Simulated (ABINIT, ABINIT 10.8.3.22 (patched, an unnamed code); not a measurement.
# BAs (F-43m): one start, several treatments of the self-energy

How much does the gap of BAs (F-43m) depend on the approximation to the self-energy?

Main program and level: ABINIT 10.8.3.22 (patched build); LDA and many-body steps on it, plane waves.

**What was measured.**

- Gap 1.82 eV: indirect optical gap from absorption edge; UV-visible absorption; 300 K; bulk crystal (single crystal grown by chemical vapor transport) (“Basic Physical Properties of Cubic Boron Arsenide”, 2019, arxiv:1911.11281).

- Gap 4.12 eV: direct gap from square of absorption coefficient, average of two samples; spectroscopic ellipsometry; 300 K; bulk crystal (CVT-grown opaque bulk crystals) (“Optical properties of cubic boron arsenide”, 2019, arxiv:1911.04914).

- Gap 2.02 eV: indirect gap from square root of absorption coefficient, average of three samples; transmission and reflection spectroscopy; 300 K; bulk crystal (CVT-grown platelets about 10 um thick) (“Optical properties of cubic boron arsenide”, 2019, arxiv:1911.04914).

## (1) The structure

Symmetry: F-43m, No. 216, cubic system. The conventional cell has a = 4.777 Å, b = 4.777 Å, c = 4.777 Å, α = 90.00°, β = 90.00°, γ = 90.00°. Nearest to B lie 4 As at 2.07 Å. As has 4 B at 2.07 Å nearest. Farther neighbours are not listed.

The cell and positions come from the Crystallography Open Database and are kept as given unless a step says otherwise.

## (2) Empty states on the mesh, 4×4×4 mesh, 98 bands

This step: ABINIT 10.8.3.22 (patched build); DFT, LDA, plane waves, norm-conserving pseudopotentials.

The sums over transitions need many empty states on a uniform mesh; this step solves for them.

File run.abi:

```
acell 3*1.0 Angstrom
rprim 
  -0.000000000000 2.388500000000 2.388500000000
  2.388500000000 -0.000000000000 2.388500000000
  2.388500000000 2.388500000000 -0.000000000000
ntypat 2
znucl 5 33
natom 2
typat 1 2
xred 
  0.000000000000 0.000000000000 0.000000000000
  0.250000000000 0.250000000000 0.250000000000
pp_dirpath "pseudos"
pseudos "B.upf, As.upf"
ecut 34
ngkpt 4 4 4
nshiftk 1
shiftk 0 0 0
kptopt 1
chksymbreak 0
iscf -2
irdden 1
istwfk *1
nband 98
nbdbuf 8
tolwfr 1e-09
nstep 60
prtvol 0
indata_prefix "in"
outdata_prefix "out"
tmpdata_prefix "tmp"
```

On the command line:

```console
$ abinit run.abi > log
```

Numbers of over 12 decimals in the logs are rounded to 6 here.

Output:

```text
.Version 10.8.3.22 of ABINIT. v10.8.2 released Aug 2026.

 Symmetries : space group F-4 3 m (#216); Bravais cF (face-center cubic)
[... echo of the input left out ...]
== DATASET  1 ==================================================================
-   mpi_nproc: 1, omp_nthreads: -1 (-1 if OMP is not activated)

--- !DatasetInfo
iteration_state: {dtset: 1, }
dimensions: {natom: 2, nkpt: 8, mband: 98, nsppol: 1, nspinor: 1, nspden: 1, mpw: 1807, }
cutoff_energies: {ecut:  34.0, pawecutdg:  -1.0, }
[...]
4.11898    4.22843    4.22843    4.22843    4.27854    4.27854    4.28509    4.28509
   4.28509    4.29212    4.36360    4.36360    4.36360    4.51237    4.51349    4.51401
   4.51451    4.51985
 prteigrs : prtvol=0 or 1, do not print more k-points.

== END DATASET(S) ==============================================================
================================================================================

 -outvars: echo values of variables after computation  --------
            nband          98
             nkpt           8
          spgroup         216
 [... the other variables as echoed above ...]

 Calculation completed.
```

Wall time 33 s (1 MPI rank of Arm Neoverse V1, shared host); peak memory 0.08 GiB.

This step gave:

- gap: 1.352 eV
- k of the valence top: 0, 0, 0
- k of the conduction bottom: 0.5, 0.5, 0
- least direct gap: 3.265 eV
- k points computed: 8
- lowest point of the top converged band, above the valence top: 104.1148 eV

On this mesh the gap is 1.352 eV.

The density comes from a self-consistent run that is not shown.

## (3) Screening, 4×4×4 mesh, 42 bands, screening to 141.5 eV

The RPA dielectric matrix is built and inverted for each q.

This step: RPA screening on LDA, plane waves, norm-conserving pseudopotentials.

Edit run.abi of step 2 so:

```diff
@@ -20,10 +20,11 @@
 chksymbreak 0
-iscf -2
-irdden 1
 istwfk *1
-nband 98
-nbdbuf 8
-tolwfr 1e-09
-nstep 60
-prtvol 0
+occopt 1
+irdwfk 1
+optdriver 3
+nband 42
+ecuteps 5.2
+inclvkb 2
+awtr 1
+symchi 1
 indata_prefix "in"
```

On the command line:

```console
$ abinit run.abi > log
```

Output:

```text
.Version 10.8.3.22 of ABINIT. v10.8.2 released Aug 2026.

 Symmetries : space group F-4 3 m (#216); Bravais cF (face-center cubic)
[... echo of the input left out ...]
== DATASET  1 ==================================================================
-   mpi_nproc: 1, omp_nthreads: -1 (-1 if OMP is not activated)

--- !DatasetInfo
iteration_state: {dtset: 1, }
dimensions: {natom: 2, nkpt: 8, mband: 42, nsppol: 1, nspinor: 1, nspden: 1, mpw: 1807, }
cutoff_energies: {ecut:  34.0, pawecutdg:  -1.0, }
electrons: {nelect:   1.80000000E+01, charge:   0.00000000E+00, occopt:   1.00000000E+00, tsmear:   1.00000000E-02, }

 SCREENING: Calculation of the susceptibility and dielectric matrices

 Based on a program developped by R.W. Godby, V. Olevano, G. Onida, and L. Reining.
 Incorporated in ABINIT by V. Olevano, G.-M. Rignanese, and M. Torrent.
.Using double precision arithmetic ; gwpc =  8

[... cell and pseudopotentials left out ...]
--------------------------------------------------------------------------------

 ==== K-mesh for the wavefunctions ====
 Number of points in the irreducible wedge :     8
[... list of points left out ...]
 Together with 24 symmetry operations and time-reversal symmetry
 yields    64 points in the full Brillouin Zone.

 ==== Q-mesh for the screening function ====
 Number of points in the irreducible wedge :     8
[... list of points left out ...]
 Together with 24 symmetry operations and time-reversal symmetry
 yields    64 points in the full Brillouin Zone.

 setmesh: FFT mesh size selected  =    24x   24x   24
          total number of points  =        13824

 vcoul_init : cutoff-mode = AUXILIARY_FUNCTION
 q-points for optical limit:   1
     1)      0.000010    0.000020    0.000030

- screening: taking advantage of time-reversal symmetry
- Maximum band index for partially occupied states nbvw = 9
- Remaining bands to be divided among processors   nbcw = 33
- Number of bands treated by each node ~33

 Number of electrons calculated from density =   18.0000; Expected =   18.0000
 average of density, n =  0.097875
 r_s =    1.3461
 omega_plasma =   30.1780 [eV]

 calculating chi0 at frequencies [eV] :
  1    0.000000E+00    0.000000E+00
  2    0.000000E+00    3.017802E+01

--------------------------------------------------------------------------------
  q-point number  1        q = ( 0.000000, 0.000000, 0.000000) [r.l.u.]
--------------------------------------------------------------------------------
[... chi0 elements left out ...]
 For q-point:  0.000010 0.000020 0.000030
  dielectric constant =  14.1009
  dielectric constant without local fields =  15.4648

  Average fulfillment of the sum rule on Im[epsilon] for q-point    1 :     44.42  [%]
[... wings left out ...]
  q-point number  2        q = ( 0.250000, 0.000000, 0.000000) [r.l.u.]
--------------------------------------------------------------------------------
[... chi0 elements left out ...]
  Average fulfillment of the sum rule on Im[epsilon] for q-point    2 :     57.71  [%]

 [... 6 further q-points ...]
```

Wall time 12 s (1 MPI rank); peak memory 0.14 GiB.

Numbers from this step:

| Quantity | Value |
| --- | --- |
| ε∞ with local fields, on this mesh, along the program's q direction | 14.10 |
| the same without local fields | 15.46 |
| plasma frequency | 30.18 eV |
| plane waves in the screening matrix | 113 |

Local fields lower ε∞ by 9 %. On a Γ-centred mesh this coarse the value itself is usually too large, while a short band sum pulls it down.

## (4) G0W0, Godby-Needs plasmon pole

The self-energy is evaluated for the states that the input lists, and the levels follow from it, in one-shot runs by the linearised quasiparticle equation.

This step: G0W0 on LDA, plane waves, norm-conserving pseudopotentials.

Edit run.abi of step 3 so:

```diff
@@ -23,8 +23,17 @@
 irdwfk 1
-optdriver 3
+optdriver 4
 nband 42
+gwcalctyp 0
+ecutsigx 34
+symsigma 1
+nkptgw 2
+kptgw 
+  0.0000000000 0.0000000000 0.0000000000
+  0.5000000000 0.5000000000 0.0000000000
+bdgw 
+  7 12
+  8 11
 ecuteps 5.2
-inclvkb 2
-awtr 1
-symchi 1
+irdscr 1
+ppmodel 1
 indata_prefix "in"
```

On the command line:

```console
$ abinit run.abi > log
```

Output:

```text
.Version 10.8.3.22 of ABINIT. v10.8.2 released Aug 2026.

 Symmetries : space group F-4 3 m (#216); Bravais cF (face-center cubic)
[... echo of the input left out ...]
== DATASET  1 ==================================================================
-   mpi_nproc: 1, omp_nthreads: -1 (-1 if OMP is not activated)

--- !DatasetInfo
iteration_state: {dtset: 1, }
dimensions: {natom: 2, nkpt: 8, mband: 42, nsppol: 1, nspinor: 1, nspden: 1, mpw: 1807, }
cutoff_energies: {ecut:  34.0, pawecutdg:  -1.0, }
electrons: {nelect:   1.80000000E+01, charge:   0.00000000E+00, occopt:   1.00000000E+00, tsmear:   1.00000000E-02, }

 SIGMA: Calculation of the GW corrections

 Based on a program developped by R.W. Godby, V. Olevano, G. Onida, and L. Reining.
 Incorporated in ABINIT by V. Olevano, G.-M. Rignanese, and M. Torrent.
.Using double precision arithmetic ; gwpc =  8

[... cell and pseudopotentials left out ...]
--------------------------------------------------------------------------------

 ==== K-mesh for the wavefunctions ====
 Number of points in the irreducible wedge :     8
[... list of points left out ...]
 Together with 24 symmetry operations and time-reversal symmetry
 yields    64 points in the full Brillouin Zone.

 ==== Q-mesh for screening function ====
 Number of points in the irreducible wedge :     8
[... list of points left out ...]
 Together with 24 symmetry operations and time-reversal symmetry
 yields    64 points in the full Brillouin Zone.

 vcoul_init : cutoff-mode = AUXILIARY_FUNCTION
 q-points for optical limit:   1
     1)      0.000010    0.000020    0.000030
 setmesh: FFT mesh size selected  =    36x   36x   36
          total number of points  =        46656

 Number of electrons calculated from density =   18.0000; Expected =   18.0000
 average of density, n =  0.097875
 r_s =    1.3461
 omega_plasma =   30.1780 [eV]

 === KS Band Gaps ===
  >>>> For spin  1
   Minimum direct gap =   3.2646 [eV], located at k-point      :   0.0000  0.0000  0.0000
   Fundamental gap    =   1.3515 [eV], Top of valence bands at :   0.0000  0.0000  0.0000
                                       Bottom of conduction at :   0.5000  0.5000  0.0000
 SIGMA fundamental parameters:
 PLASMON POLE MODEL  1
 number of plane-waves for SigmaX                 1807
 number of plane-waves for SigmaC and W            113
 number of plane-waves for wavefunctions          1807
 number of bands                                    42
 number of independent spin polarizations            1
 number of spinorial components                      1
 number of k-points in IBZ                           8
 number of q-points in IBZ                           8
 number of symmetry operations                      24
 number of k-points in BZ                           64
 number of q-points in BZ                           64
 number of frequencies for dSigma/dE                 9
 frequency step for dSigma/dE [eV]                0.25
 number of omega for Sigma on real axis              0
 max omega for Sigma on real axis  [eV]           0.00
 zcut for avoiding poles [eV]                     0.10

 EPSILON^-1 parameters (SCR file):
 dimension of the eps^-1 matrix on file            113
 dimension of the eps^-1 matrix used               113
 number of plane-waves for wavefunctions          1807
 number of bands                                    42
 number of q-points in IBZ                           8
 number of frequencies                               2
 number of real frequencies                          1
 number of imag frequencies                          1

 matrix elements of self-energy operator (all in [eV])

 Perturbative Calculation

--- !SelfEnergy_ee
iteration_state: {dtset: 1, }
kpoint     : [   0.000,    0.000,    0.000, ]
spin       : 1
KS_gap     :    3.265
QP_gap     :    4.110
Delta_QP_KS:    0.846
data: !SigmaeeData |
     Band     E0 <VxcDFT>   SigX SigC(E0)      Z dSigC/dE  Sig(E)    E-E0       E
        7   6.440 -13.886 -15.788   1.512   0.806  -0.241 -14.200  -0.315   6.126
        8   6.440 -13.886 -15.788   1.512   0.806  -0.241 -14.200  -0.315   6.126
        9   6.440 -13.886 -15.788   1.512   0.806  -0.241 -14.200  -0.315   6.126
       10   9.705 -12.825  -8.273  -3.896   0.809  -0.237 -12.294   0.531  10.236
       11   9.705 -12.825  -8.273  -3.896   0.809  -0.237 -12.294   0.531  10.236
       12   9.705 -12.825  -8.273  -3.896   0.809  -0.237 -12.294   0.531  10.236

--- !SelfEnergy_ee
iteration_state: {dtset: 1, }
kpoint     : [   0.500,    0.500,    0.000, ]
spin       : 1
KS_gap     :    5.421
QP_gap     :    6.662
Delta_QP_KS:    1.242
data: !SigmaeeData |
     Band     E0 <VxcDFT>   SigX SigC(E0)      Z dSigC/dE  Sig(E)    E-E0       E
        8   2.371 -12.908 -16.448   2.751   0.792  -0.263 -13.533  -0.625   1.746
        9   2.371 -12.908 -16.448   2.751   0.792  -0.263 -13.533  -0.625   1.746
       10   7.792 -11.361  -6.620  -3.989   0.820  -0.220 -10.744   0.617   8.408
       11   7.889 -11.104  -6.492  -3.963   0.817  -0.224 -10.574   0.529   8.419

== END DATASET(S) ==============================================================
================================================================================

 -outvars: echo values of variables after computation  --------
           etotal      0.0000000000E+00
            nband          42
             nkpt           8
          spgroup         216
 [... the other variables as echoed above ...]

 Calculation completed.
```

The job ended after 5.3 s (1 MPI rank; peak memory 0.15 GiB).

This step gave:

```
G0W0 gap on the points computed              : 2.282 eV
starting gap on the mesh                     : 1.352 eV
k of the valence top                         : 0, 0, 0
k of the conduction bottom                   : 0.5, 0.5, 0
Z at the valence top                         : 0.806
Z at the conduction bottom                   : 0.82
least direct G0W0 gap on the computed points : 4.11 eV
```

The gap on the mesh goes from 1.35 eV to 2.28 eV, a correction of +0.93 eV.

## (5) G0W0, Hybertsen-Louie plasmon pole

Edit run.abi of step 4 so:

```diff
@@ -37,3 +37,3 @@
 irdscr 1
-ppmodel 1
+ppmodel 2
 indata_prefix "in"
```

On the command line:

```console
$ abinit run.abi > log
```

Output:

```text
.Version 10.8.3.22 of ABINIT. v10.8.2 released Aug 2026.

 Symmetries : space group F-4 3 m (#216); Bravais cF (face-center cubic)
[... echo of the input left out ...]
== DATASET  1 ==================================================================
-   mpi_nproc: 1, omp_nthreads: -1 (-1 if OMP is not activated)

--- !DatasetInfo
iteration_state: {dtset: 1, }
dimensions: {natom: 2, nkpt: 8, mband: 42, nsppol: 1, nspinor: 1, nspden: 1, mpw: 1807, }
cutoff_energies: {ecut:  34.0, pawecutdg:  -1.0, }
electrons: {nelect:   1.80000000E+01, charge:   0.00000000E+00, occopt:   1.00000000E+00, tsmear:   1.00000000E-02, }

 SIGMA: Calculation of the GW corrections

 Based on a program developped by R.W. Godby, V. Olevano, G. Onida, and L. Reining.
 Incorporated in ABINIT by V. Olevano, G.-M. Rignanese, and M. Torrent.
.Using double precision arithmetic ; gwpc =  8

[... cell and pseudopotentials left out ...]
--------------------------------------------------------------------------------

 ==== K-mesh for the wavefunctions ====
 Number of points in the irreducible wedge :     8
[... list of points left out ...]
 Together with 24 symmetry operations and time-reversal symmetry
 yields    64 points in the full Brillouin Zone.

 ==== Q-mesh for screening function ====
 Number of points in the irreducible wedge :     8
[... list of points left out ...]
 Together with 24 symmetry operations and time-reversal symmetry
 yields    64 points in the full Brillouin Zone.

 vcoul_init : cutoff-mode = AUXILIARY_FUNCTION
 q-points for optical limit:   1
     1)      0.000010    0.000020    0.000030
 setmesh: FFT mesh size selected  =    36x   36x   36
          total number of points  =        46656

 Number of electrons calculated from density =   18.0000; Expected =   18.0000
[...]
number of omega for Sigma on real axis              0
 max omega for Sigma on real axis  [eV]           0.00
 zcut for avoiding poles [eV]                     0.10

 EPSILON^-1 parameters (SCR file):
 dimension of the eps^-1 matrix on file            113
 dimension of the eps^-1 matrix used               113
 number of plane-waves for wavefunctions          1807
 number of bands                                    42
 number of q-points in IBZ                           8
 number of frequencies                               2
 number of real frequencies                          1
 number of imag frequencies                          1

 matrix elements of self-energy operator (all in [eV])

 Perturbative Calculation

--- !SelfEnergy_ee
iteration_state: {dtset: 1, }
kpoint     : [   0.000,    0.000,    0.000, ]
spin       : 1
KS_gap     :    3.265
QP_gap     :    4.235
Delta_QP_KS:    0.970
data: !SigmaeeData |
     Band     E0 <VxcDFT>   SigX SigC(E0)      Z dSigC/dE  Sig(E)    E-E0       E
        7   6.440 -13.886 -15.788   1.211   0.856  -0.168 -14.478  -0.592   5.848
        8   6.440 -13.886 -15.788   1.211   0.856  -0.168 -14.478  -0.592   5.848
        9   6.440 -13.886 -15.788   1.211   0.856  -0.168 -14.478  -0.592   5.848
[...]
--- !SelfEnergy_ee
iteration_state: {dtset: 1, }
kpoint     : [   0.500,    0.500,    0.000, ]
spin       : 1
KS_gap     :    5.421
QP_gap     :    6.781
Delta_QP_KS:    1.360
data: !SigmaeeData |
     Band     E0 <VxcDFT>   SigX SigC(E0)      Z dSigC/dE  Sig(E)    E-E0       E
[...]
10   7.792 -11.361  -6.620  -4.328   0.862  -0.160 -11.005   0.356   8.148
       11   7.889 -11.104  -6.492  -4.255   0.861  -0.162 -10.797   0.307   8.196

== END DATASET(S) ==============================================================
================================================================================

 -outvars: echo values of variables after computation  --------
           etotal      0.0000000000E+00
            nband          42
             nkpt           8
          spgroup         216
 [... the other variables as echoed above ...]

 Calculation completed.
```

It took 5.8 s on 1 MPI rank; peak memory 0.15 GiB.

Numbers from this step:

| Quantity | Value |
| --- | --- |
| G0W0 gap on the points computed | 2.3 eV |
| starting gap on the mesh | 1.352 eV |
| k of the valence top | 0, 0, 0 |
| k of the conduction bottom | 0.5, 0.5, 0 |
| Z at the valence top | 0.856 |
| Z at the conduction bottom | 0.862 |
| least direct G0W0 gap on the computed points | 4.235 eV |

Against G0W0 in ABINIT (4×4×4 mesh, 42 bands, screening to 141.5 eV, Godby-Needs plasmon pole), the gap moves by +0.018 eV.

## (6) G0W0, von der Linden-Horsch plasmon pole

Edit run.abi of step 5 so:

```diff
@@ -37,3 +37,3 @@
 irdscr 1
-ppmodel 2
+ppmodel 3
 indata_prefix "in"
```

On the command line:

```console
$ abinit run.abi > log
```

Output:

```text
.Version 10.8.3.22 of ABINIT. v10.8.2 released Aug 2026.

 Symmetries : space group F-4 3 m (#216); Bravais cF (face-center cubic)
[... echo of the input left out ...]
== DATASET  1 ==================================================================
-   mpi_nproc: 1, omp_nthreads: -1 (-1 if OMP is not activated)

--- !DatasetInfo
iteration_state: {dtset: 1, }
dimensions: {natom: 2, nkpt: 8, mband: 42, nsppol: 1, nspinor: 1, nspden: 1, mpw: 1807, }
cutoff_energies: {ecut:  34.0, pawecutdg:  -1.0, }
[...]
Band     E0 <VxcDFT>   SigX SigC(E0)      Z dSigC/dE  Sig(E)    E-E0       E
[...]
10   7.792 -11.361  -6.620  -4.393   0.866  -0.154 -11.059   0.301   8.093
       11   7.889 -11.104  -6.492  -4.353   0.864  -0.157 -10.880   0.224   8.113

== END DATASET(S) ==============================================================
================================================================================

 -outvars: echo values of variables after computation  --------
           etotal      0.0000000000E+00
            nband          42
             nkpt           8
          spgroup         216
 [... the other variables as echoed above ...]

 Calculation completed.
```

Elapsed: 3.5 s, on 1 MPI rank; peak memory 0.14 GiB.

Numbers from this step:

```
G0W0 gap on the points computed              : 2.285 eV
starting gap on the mesh                     : 1.352 eV
k of the valence top                         : 0, 0, 0
k of the conduction bottom                   : 0.5, 0.5, 0
least direct G0W0 gap on the computed points : 4.220 eV
```

Against G0W0 in ABINIT (4×4×4 mesh, 42 bands, screening to 141.5 eV, Godby-Needs plasmon pole), the gap moves by +0.003 eV.

(Part 1 of 2 ends here.)

[Paths, hosts, dates, memory and timing lines, banners, echoed tables and standing remarks are left out of the program output.]

[Logs are printed without paths, hosts, clocks, repeated set-up lines and the standing remarks that a program may print on its own settings, such as how far it seeks lower states.]

[Runs of the session that timed out or met a known fault of the program may be left out.]

[Hosts, paths, dates, database ids (printed as entryN), source tags and the programs' standing remarks are cut or masked in the printed files.]

[G0W0 gaps are taken among the corrected bands and points alone; a level outside them can change the order at an edge.]

[Where the unnamed code stands beside ABINIT at settings called matched, ABINIT's density can come from a denser mesh and the files from another edition; pairs whose starting gaps differed by over 0.03 eV were left out, so agreement reads better than it is.]
